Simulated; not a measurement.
# O_i (6-fold void) in ZrO2 (P2_1/c): charge-transition levels and formation energies

Wanted: the transition levels of a self-interstitial in ZrO2 (P2_1/c), from a cell of 96 host atoms with 1 O put in.

Calculated with an electronic-structure code; place-levels on r2SCAN runs: charge-transition levels and formation energies with image-charge correction and potential alignment at the atomic sites; PAW set soft_1.

## Step 1: The structure

The cell holds 97 atoms: 32 Zr and 65 O. Cell: a = 10.304 Å, b = 10.454 Å, c = 10.658 Å, α = 90.0°, β = 99.4°, γ = 90.0°. It derives from ZrO2 (space group P2_1/c). Nearest the centre at fractional (0.435, 0.018, 0.234): O97 at 0.00 Å, Zr25 at 2.03 Å, O54 at 2.03 Å, O36 at 2.03 Å, O9 at 2.03 Å, O35 at 2.17 Å, O53 at 2.21 Å, O32 at 2.62 Å.

Screening for the image-charge correction: ε∞ = principal values (4.99, 5.46, 5.48), ε0 = principal values (17.55, 22.75, 24.92), computed on the host (DFPT, PBEsol, on the r2SCAN cell), and a cell off the functional's own equilibrium shifts the ionic part.

The cell's shortest repeat is 10.3 Å.

## Step 2: The runs of each charge state

Levels follow from differences of total energies between charge states, each relaxed by itself.

Each atom starts 0.05 Å or so off its site in a random direction. Forces are taken at one point at (¼, ¼, ¼). The cell holds 2 electrons more than the neutral one, with a uniform background that keeps it neutral on the whole.

The sampling was tested on the host first: at the k-points planned (1x1x1 shifted 0.25 0.25 0.25) its energy lies 0.000 eV an atom from the dense-mesh value, under the bound of 0.02 eV set for this test; that bounds the host's error, not the defect's.

One of the inputs; charge, spin and start change from state to state.

File qm2.relax/input.yaml:

```yaml
crystal:
  lattice:
    - [10.30448712, 0.0, 0.00352834]
    - [0.0, 10.45403705, 0.0]
    - [-1.74354127, 0.0, 10.51483505]
  atoms:
    - { symbol: Zr, position: [0.36192815, 0.47894413, 0.39512011] }
    - { symbol: Zr, position: [0.36192815, 0.27105587, 0.14512011] }
[... 1 atom line left out ...]
    - { symbol: Zr, position: [0.13807185, 0.02105587, 0.10487989] }
[... 2 atom lines left out ...]
    - { symbol: O, position: [0.27519842, 0.12868602, 0.01104655] }
[... 1 atom line left out ...]
    - { symbol: O, position: [0.27519842, 0.12131398, 0.26104655] }
[... 1 atom line left out ...]
    - { symbol: O, position: [0.4653976, 0.33315554, 0.32798761] }
[... 13 atom lines left out ...]
    - { symbol: Zr, position: [0.36192815, 0.97894413, 0.39512011] }
    - { symbol: Zr, position: [0.36192815, 0.77105587, 0.14512011] }
[... 5 atom lines left out ...]
    - { symbol: O, position: [0.22480158, 0.87868602, 0.23895345] }
[... 2 atom lines left out ...]
    - { symbol: O, position: [0.4653976, 0.83315554, 0.32798761] }
    - { symbol: O, position: [0.4653976, 0.91684446, 0.07798761] }
    - { symbol: Zr, position: [0.36192815, 0.97894413, 0.89512011] }
[... 8 atom lines left out ...]
    - { symbol: O, position: [0.22480158, 0.87131398, 0.98895345] }
[... 4 atom lines left out ...]
    - { symbol: Zr, position: [0.63807185, 0.22894413, 0.35487989] }
    - { symbol: Zr, position: [0.63807185, 0.02105587, 0.10487989] }
    - { symbol: O, position: [0.5346024, 0.08315554, 0.42201239] }
    - { symbol: O, position: [0.5346024, 0.16684446, 0.17201239] }
[... 2 atom lines left out ...]
    - { symbol: O, position: [0.77519842, 0.12131398, 0.26104655] }
[... 7 atom lines left out ...]
    - { symbol: O, position: [0.5346024, 0.08315554, 0.92201239] }
[... 14 atom lines left out ...]
    - { symbol: O, position: [0.72480158, 0.87868602, 0.23895345] }
[... 16 atom lines left out ...]
    - { symbol: O, position: [0.435378, 0.017799, 0.233722] }
  host:
    repeats: [2, 2, 2]
    atoms:
      - { symbol: Zr, position: [0.7238563, 0.95788826, 0.79024022] }
      - { symbol: Zr, position: [0.7238563, 0.54211174, 0.29024022] }
      # ... 10 more atoms of the perfect host
total_charge: -2
basis:
  ecutwfc: 500
  xc_grid: 2
hamiltonian:
  xc: r2scan
  pseudopotentials: { kind: paw, paw: { folder: soft_1 } }
kpoints:
  mp_grid: { grid: [1, 1, 1], shift: [0.25, 0.25, 0.25] }
scf:
  occupations: { method: fixed }
  max_iter: 80
output:
  forces: true
  charged_corrections:
    epsilon: [[5.41, 0.0, 0.17], [0.0, 5.46, 0.0], [0.17, 0.0, 5.06]]
    static_epsilon: [[24.57, 0.0, 1.56], [0.0, 22.75, 0.0], [1.56, 0.0, 17.9]]
    defect_position: [0.435378, 0.017799, 0.233722]
relax:
  f_tol: 0.02
  max_steps: 80
  random_displacement: { amplitude: 0.05, seed: 7791 }
checkpoint:
  write: "../qm2.relax.run"
  compress: false
  write_wavefunctions: true
  write_every: 100000
```

Started as:

```console
dft run input.yaml --threads 6 --pin off --max-ram 37683MiB --backend cuda --events-out ev --progress --plain --runs-dir out
```

Defect states can disperse in a cell of this size, so the energy is taken again at a 2×2×2 shifted mesh, on the relaxed structure.

The run of this state that the levels use, under r2SCAN:

File qm2.point/input.yaml:

```yaml
crystal:
  checkpoint: "../qm2.relax.run"
  host: checkpoint
total_charge: -2
basis:
  ecutwfc: 500
  xc_grid: 2
hamiltonian:
  xc: r2scan
  pseudopotentials: { kind: paw, paw: { folder: soft_1 } }
kpoints:
  mp_grid: { grid: [2, 2, 2], shift: [0.5, 0.5, 0.5] }
scf:
  occupations: { method: fermi_dirac, width: 0.01 }
  max_iter: 80
output:
  forces: true
  eigenvalues: true
  charged_corrections:
    epsilon: [[5.41, 0.0, 0.17], [0.0, 5.46, 0.0], [0.17, 0.0, 5.06]]
    static_epsilon: [[24.57, 0.0, 1.56], [0.0, 22.75, 0.0], [1.56, 0.0, 17.9]]
    defect_position: [0.435378, 0.017799, 0.233722]
  eigenstates: { localisation: true }
  populations: true
checkpoint:
  read: "../qm2.relax.run"
  write: "../qm2.point.run"
  compress: false
  write_wavefunctions: false
  write_every: 100000
```

Relaxations under r2SCAN at one point at (¼, ¼, ¼); times on 1 × NVIDIA H100 80GB HBM3 with 6 threads of AMD EPYC 7R13 (Zen 3), shared host:

| charge | moment (μB) | occupations | outcome | steps | largest displacement against the far atoms (Å) | time |
| --- | --- | --- | --- | --- | --- | --- |
| −2 | 0 | fixed | converged | 10 | 1.03 | 22 s |
| −2 | 2 | fixed | converged | 11 | 0.70 | 35 s |
| −1 | 1 | fixed | converged | 11 | 0.71 | 34 s |
| 0 | 0 | fixed | converged | 17 | 1.32 | 30 s |
| 0 | 2 | fixed | converged | 8 | 0.68 | 28 s |
| +1 | 1 | fixed | converged | 14 | 0.76 | 41 s |

Single points under r2SCAN at a 2×2×2 shifted mesh; times on 1 × NVIDIA H100 80GB HBM3 with 6 threads of AMD EPYC 7R13 (Zen 3), shared host:

| charge | moment (μB) | occupations | outcome | time |
| --- | --- | --- | --- | --- |
| −2 | 0 | fermi-dirac | converged | 12 s |
| −2 | 2 | fermi-dirac | converged | 31 s |
| −1 | 1 | fermi-dirac | converged | 29 s |
| 0 | 0 | fermi-dirac | converged | 12 s |
| 0 | 2 | fermi-dirac | converged | 33 s |
| +1 | 1 | fermi-dirac | converged | 30 s |

Distances (Å) from O97 to the nearest atoms after relaxation with r2SCAN:

| charge | moment (μB) | 1. | 2. | 3. | 4. | 5. | 6. |
| --- | --- | --- | --- | --- | --- | --- | --- |
| −2 | 0 | Zr 2.08 | Zr 2.13 | Zr 2.19 | O 2.37 | O 2.42 | O 2.54 |
| −2 | 2 | O 2.08 | Zr 2.11 | Zr 2.22 | O 2.33 | Zr 2.33 | O 2.53 |
| −1 | 1 | O 2.08 | Zr 2.11 | Zr 2.23 | Zr 2.31 | O 2.34 | O 2.52 |
| 0 | 0 | O 1.47 | Zr 2.20 | Zr 2.30 | Zr 2.42 | O 2.51 | O 2.57 |
| 0 | 2 | O 2.20 | O 2.21 | O 2.23 | O 2.23 | Zr 2.23 | Zr 2.23 |
| +1 | 1 | O 1.39 | Zr 2.18 | O 2.25 | O 2.32 | O 2.50 | Zr 2.56 |

## Step 3: Levels against the band edges, r2SCAN

A charged cell interacts with its images and the background, and its potential has another zero than the host's. place-levels removes the first by a point-charge model, screened by the static dielectric constant since the ions have relaxed around the charge, and the second by comparing potentials at atoms far from the defect.

The host is a run of the defect-free crystal in the same cutoffs, grids and k-points, so that basis and sampling errors cancel in part in the differences. The host is run in a cell of 12 atoms on a matching mesh. Its band edges are searched through the zone by a band path, so the gap is smaller than, or equal to, that on the mesh. Chemical potentials are energies per atom of O (O2 molecule), run with the same functional and cutoff.

File levels.point.yaml:

```yaml
host:
  run: host.point.run
states: [qm2.point.run, qm2_M2.point.run, qm1_M1.point.run, q0.point.run, q0_M2.point.run, qp1_M1.point.run]
geometry_from:
  qm2.point.run: qm2.relax.run
  qm2_M2.point.run: qm2_M2.relax.run
  qm1_M1.point.run: qm1_M1.relax.run
  q0.point.run: q0.relax.run
  q0_M2.point.run: q0_M2.relax.run
  qp1_M1.point.run: qp1_M1.relax.run
  host.point.run: host.relax.run
chemical_potentials:
  O:
    energy: -565.989614
    dataset: <sha256 of the dataset>
epsilon:
  - [5.41, 0.0, 0.17]
  - [0.0, 5.46, 0.0]
  - [0.17, 0.0, 5.06]
static_epsilon:
  - [24.57, 0.0, 1.56]
  - [0.0, 22.75, 0.0]
  - [1.56, 0.0, 17.9]
vertical:
  - { from: qm2.point.run, to: qm2.point_neutral.run }
  - { from: qm2_M2.point.run, to: qm2_M2.point_neutral.run }
  - { from: qm1_M1.point.run, to: qm1_M1.point_neutral.run }
  - { from: qp1_M1.point.run, to: qp1_M1.point_neutral.run }
```

Started as:

```console
dft place-levels levels.point.yaml -- --threads 6 --pin off --max-ram 37683MiB
```

Numbers of over 12 decimals in the logs are rounded to 6 here.

The program printed:

```text
[... repeated set-up lines and file paths are left out, and long positions are rounded to six places ...]
(+1/0) 0.356 eV above the valence edge, 3.803 eV under the conduction edge
(0/-1) 2.003 eV above the valence edge, 2.156 eV under the conduction edge; not on the lower envelope
(-1/-2) 1.237 eV above the valence edge, 2.922 eV under the conduction edge; not on the lower envelope
(0/-2) 1.620 eV above the valence edge, 2.539 eV under the conduction edge: charges between them are lowest nowhere
formation energy of charge +1: +1.097 eV with the Fermi level at the valence edge
formation energy of charge 0: +1.453 eV with the Fermi level at the valence edge
formation energy of charge -1: +3.455 eV with the Fermi level at the valence edge
formation energy of charge -2: +4.692 eV with the Fermi level at the valence edge
vertical -2 to 0: no energy, since no alignment is typed
  the change from vertical[0].from (qm2.point.run) to vertical[0].to (qm2.point_neutral.run): by its potential at epsilon [[5.41, 0, 0.17], [0, 5.46, 0], [0.17, 0, 5.06]] it stands at 0.433 0.903 0.192, with an rms radius of about 5.1 Å (3.0 2.8 2.9 Å across [...]
vertical -2 to 0: no energy, since no alignment is typed
  the change from vertical[1].from (qm2_M2.point.run) to vertical[1].to (qm2_M2.point_neutral.run): by its spins about the atoms it stands at 0.463 0.895 0.312, with an rms radius of about 3.9 Å (2.0 2.4 2.3 Å across the planes of the cell's vectors); [...]
vertical -1 to 0: no energy, since no alignment is typed
  the change from vertical[2].from (qm1_M1.point.run) to vertical[2].to (qm1_M1.point_neutral.run): by its spins about the atoms it stands at 0.464 0.902 0.276, with an rms radius of about 1.8 Å (0.7 1.3 1.0 Å across the planes of the cell's vectors); [...]
vertical +1 to 0: no energy, since no alignment is typed
  the change from vertical[3].from (qp1_M1.point.run) to vertical[3].to (qp1_M1.point_neutral.run): by its potential at epsilon [[5.41, 0, 0.17], [0, 5.46, 0], [0.17, 0, 5.06]] it stands at 0.509 0.045 0.190, with an rms radius of about 1.4 Å (0.0 0.8 1.2 Å [...]
  edges by r2scan, gap 4.159 eV; the host is sampled to repeats of 27.12 Å
  the defect's cells are sampled to repeats of 27.12 Å, like sampling
  charge +1: -171399.1842 eV with its correction of +0.171 eV, at epsilon [[24.57, 0, 1.56], [0, 22.75, 0], [1.56, 0, 17.9]], aligned at sites: +0.0805 eV, mean over 51 atomic sites at or beyond 5.15 Å from the defect at [0.4354, 0.0178, 0.2337], with [...]
  charge 0: +0.000 eV for its dipole among its images, +0.000 omitted
  charge -1: -171376.7763 eV with its correction of -0.012 eV, at epsilon [[24.57, 0, 1.56], [0, 22.75, 0], [1.56, 0, 17.9]], aligned at sites: +0.1022 eV, mean over 51 atomic sites at or beyond 5.15 Å from the defect at [0.4354, 0.0178, 0.2337], with [...]
  charge -2: -171365.5149 eV with its correction of +0.103 eV, at epsilon [[24.57, 0, 1.56], [0, 22.75, 0], [1.56, 0, 17.9]], aligned at sites: +0.1292 eV, mean over 51 atomic sites at or beyond 5.15 Å from the defect at [0.4354, 0.0178, 0.2337], with [...]
  charge 0: states[4] (q0_M2.point.run) stands 1.030 eV higher, with a moment of 2.00 μB against 0.00
  charge -2: states[1] (qm2_M2.point.run) stands 3.171 eV higher, with a moment of 2.00 μB against 0.00
  of states[5] (qp1_M1.point.run): its displacements don't fall off away from the defect: farther atoms stand 0.026 Å off the host's places. [...]
  of states[3] (q0.point.run): its displacements don't fall off away from the defect: farther atoms stand 0.012 Å off the host's places. [...]
  of states[2] (qm1_M1.point.run): its displacements don't fall off away from the defect: farther atoms stand 0.027 Å off the host's places. [...]
  of states[0] (qm2.point.run): it parts from the run at its places by a charge that spreads by about 3 Å along one vector (1.8 Å or more is wide), by its potential at epsilon [[5.41, 0, 0.17], [0, 5.46, 0], [0.17, 0, 5.06]], taken for that of held ions (one [...]
  of states[4] (q0_M2.point.run): stability_check_not_made
  of states[1] (qm2_M2.point.run): it parts from the run at its places by a charge that spreads by about 2.4 Å along one vector (1.8 Å or more is wide), by the spins about the atoms, where the cell does not tell a trapped carrier from a band state. [...]
  of vertical[0].from (qm2.point.run): its displacements don't fall off away from the defect: farther atoms stand 0.037 Å off the host's places. [...]
  vertical[0].to (qm2.point_neutral.run): levels filled in part (TS 0.017 eV): its energy is of no whole electron's
  of vertical[0].to (qm2.point_neutral.run): its displacements don't fall off away from the defect: farther atoms stand 0.037 Å off the host's places. [...]
  of vertical[1].from (qm2_M2.point.run): its moments are held at its close (magnetization.spin_locking), by a field of 1.070 eV a Bohr magneton, and its energy and levels are of the state that this holds: a run that lets them go can end lower; [...]
  vertical[1].to (qm2_M2.point_neutral.run): levels filled in part (TS 0.003 eV): its energy is of no whole electron's
  of vertical[2].from (qm1_M1.point.run): its displacements don't fall off away from the defect: farther atoms stand 0.027 Å off the host's places. [...]
  vertical[2].to (qm1_M1.point_neutral.run): levels filled in part (TS 0.004 eV): its energy is of no whole electron's
  of vertical[2].to (qm1_M1.point_neutral.run): its displacements don't fall off away from the defect: farther atoms stand 0.027 Å off the host's places. [...]
  of vertical[3].from (qp1_M1.point.run): its displacements don't fall off away from the defect: farther atoms stand 0.026 Å off the host's places. [...]
  of vertical[3].to (qp1_M1.point_neutral.run): its displacements don't fall off away from the defect: farther atoms stand 0.026 Å off the host's places. [...]
```

It took 0.72 s on 6 threads of AMD EPYC 7R13 (Zen 3), shared host.

Under r2SCAN the gap is 4.16 eV, (+1/0) 0.36, (0/−1) 2.00, (−1/−2) 1.24 eV; the steps are inverted, so the lowest state changes at (0/−2) 1.62 eV.

Levels between the charges placed, in eV above the valence top:

|  | gap (eV) | (+1/0) | (0/−1) | (−1/−2) |
| --- | --- | --- | --- | --- |
| r2SCAN | 4.16 | 0.36 | 2.00 | 1.24 |

Corrections by state:

| charge | moment (μB) | image terms and alignment (eV) | band filling (eV) | ε used | over the lowest of its charge, as the program ranks them, band filling apart (eV) |
| --- | --- | --- | --- | --- | --- |
| +1 | 1.0 | 0.171 | - | principal values (17.55, 22.75, 24.92) | 0.000 |
| 0 | 0.0 | 0.000 | - | - | 0.000 |
| −1 | 1.0 | -0.012 | - | principal values (17.55, 22.75, 24.92) | 0.000 |
| −2 | 0.0 | 0.103 | - | principal values (17.55, 22.75, 24.92) | 0.000 |
| 0 | 2.0 | 0.000 | - | - | 1.030 |
| −2 | 2.0 | 0.044 | - | principal values (17.55, 22.75, 24.92) | 3.171 |

The charged structures listed were also run neutral, and place-levels reads from each pair, by the potential or the spins, how wide the charge is by which they differ; that can be the carrier of either run.

| charge | rms radius (Å) | spread where it is widest against the cell (Å) | wide from (Å) | reading |
| --- | --- | --- | --- | --- |
| +1 | 1.4 | 1.17 | 1.82 | narrow |
| −1 | 1.8 | 1.33 | 1.81 | narrow |
| −2 | 5.1 | 3.01 | 1.76 | wide |

The neutral runs of these pairs need not share the spin of the lowest neutral state, and very wide values only mean spread over the cell.

From the program's caveats on the states, each cut to its opening words:

- charge +1 (1 μB): its displacements don't fall off away from the defect: farther atoms stand 0.026 Å off the host's places
- charge +1 (1 μB), −1 (1 μB), 0 (2 μB), −2 (2 μB): flagged: stability check not made
- charge 0: its displacements don't fall off away from the defect: farther atoms stand 0.012 Å off the host's places
- charge −1 (1 μB): its displacements don't fall off away from the defect: farther atoms stand 0.027 Å off the host's places
- charge −2: it parts from the run at its places by a charge that spreads by about 3 Å along one vector (1.8 Å or more is wide), by its potential at epsilon [[5.41, 0, [...]
- charge −2: its alignment with the host at atomic sites is doubtful: the mean over the far sites moves by -0.0554 eV from their farther parts to their nearer, more than [...]
- charge −2: its displacements don't fall off away from the defect: farther atoms stand 0.037 Å off the host's places
- charge −2 (2 μB): it parts from the run at its places by a charge that spreads by about 2.4 Å along one vector (1.8 Å or more is wide), by the spins about the atoms, where the [...]
- charge −2 (2 μB): its moments are held at its close (magnetization.spin_locking), by a field of 1.070 eV a Bohr magneton, and its energy and levels are of the state that this [...]

The host's formation energy from the elements is -3.743 eV per atom; it sets how far the chemical potentials can move.

Limit set by the element alone; other compounds of these elements are not counted. Chemical potentials from the elements' reference states: O 0.00 eV, Zr -11.23 eV. Formation energy by charge state (O-rich; gap 4.16 eV):

| charge | at valence top (eV) | at conduction bottom (eV) | correction included (eV) |
| --- | --- | --- | --- |
| +1 | 1.10 | 5.26 | 0.17 |
| 0 | 1.45 | 1.45 | 0.00 |
| −1 | 3.46 | -0.70 | -0.01 |
| −2 | 4.69 | -3.62 | 0.10 |

Fermi level (eV), lowest formation energy (eV) and a bar from the least value:
```
     0.00       1.10 ############################
     0.38       1.45 ##############################
     0.76       1.45 ##############################
     1.13       1.45 ##############################
     1.51       1.45 ##############################
     1.89       0.91 ###########################
     2.27       0.15 ######################
     2.65      -0.60 ##################
     3.03      -1.36 #############
     3.40      -2.11 #########
     3.78      -2.87 ####
     4.16      -3.62
```

(Continued in part 2 of 2.)

[Logs are printed without paths, hosts, clocks, repeated set-up lines and the standing remarks that a program may print on its own settings, such as how far it seeks lower states.]

[Hosts, paths, dates, database ids (printed as entryN), source tags and the programs' standing remarks are cut or masked in the printed files.]

[Where a table of states has a column of steps, it counts the stored structures, which are thinned; the runs took as many ionic steps or more.]

[A defect's name tells the site on which it was built; relaxed atoms can leave that site.]

[For some hosts the program warned that the k-mesh of the response run may be too coarse for force constants and the static dielectric constant; such warnings are not shown here.]
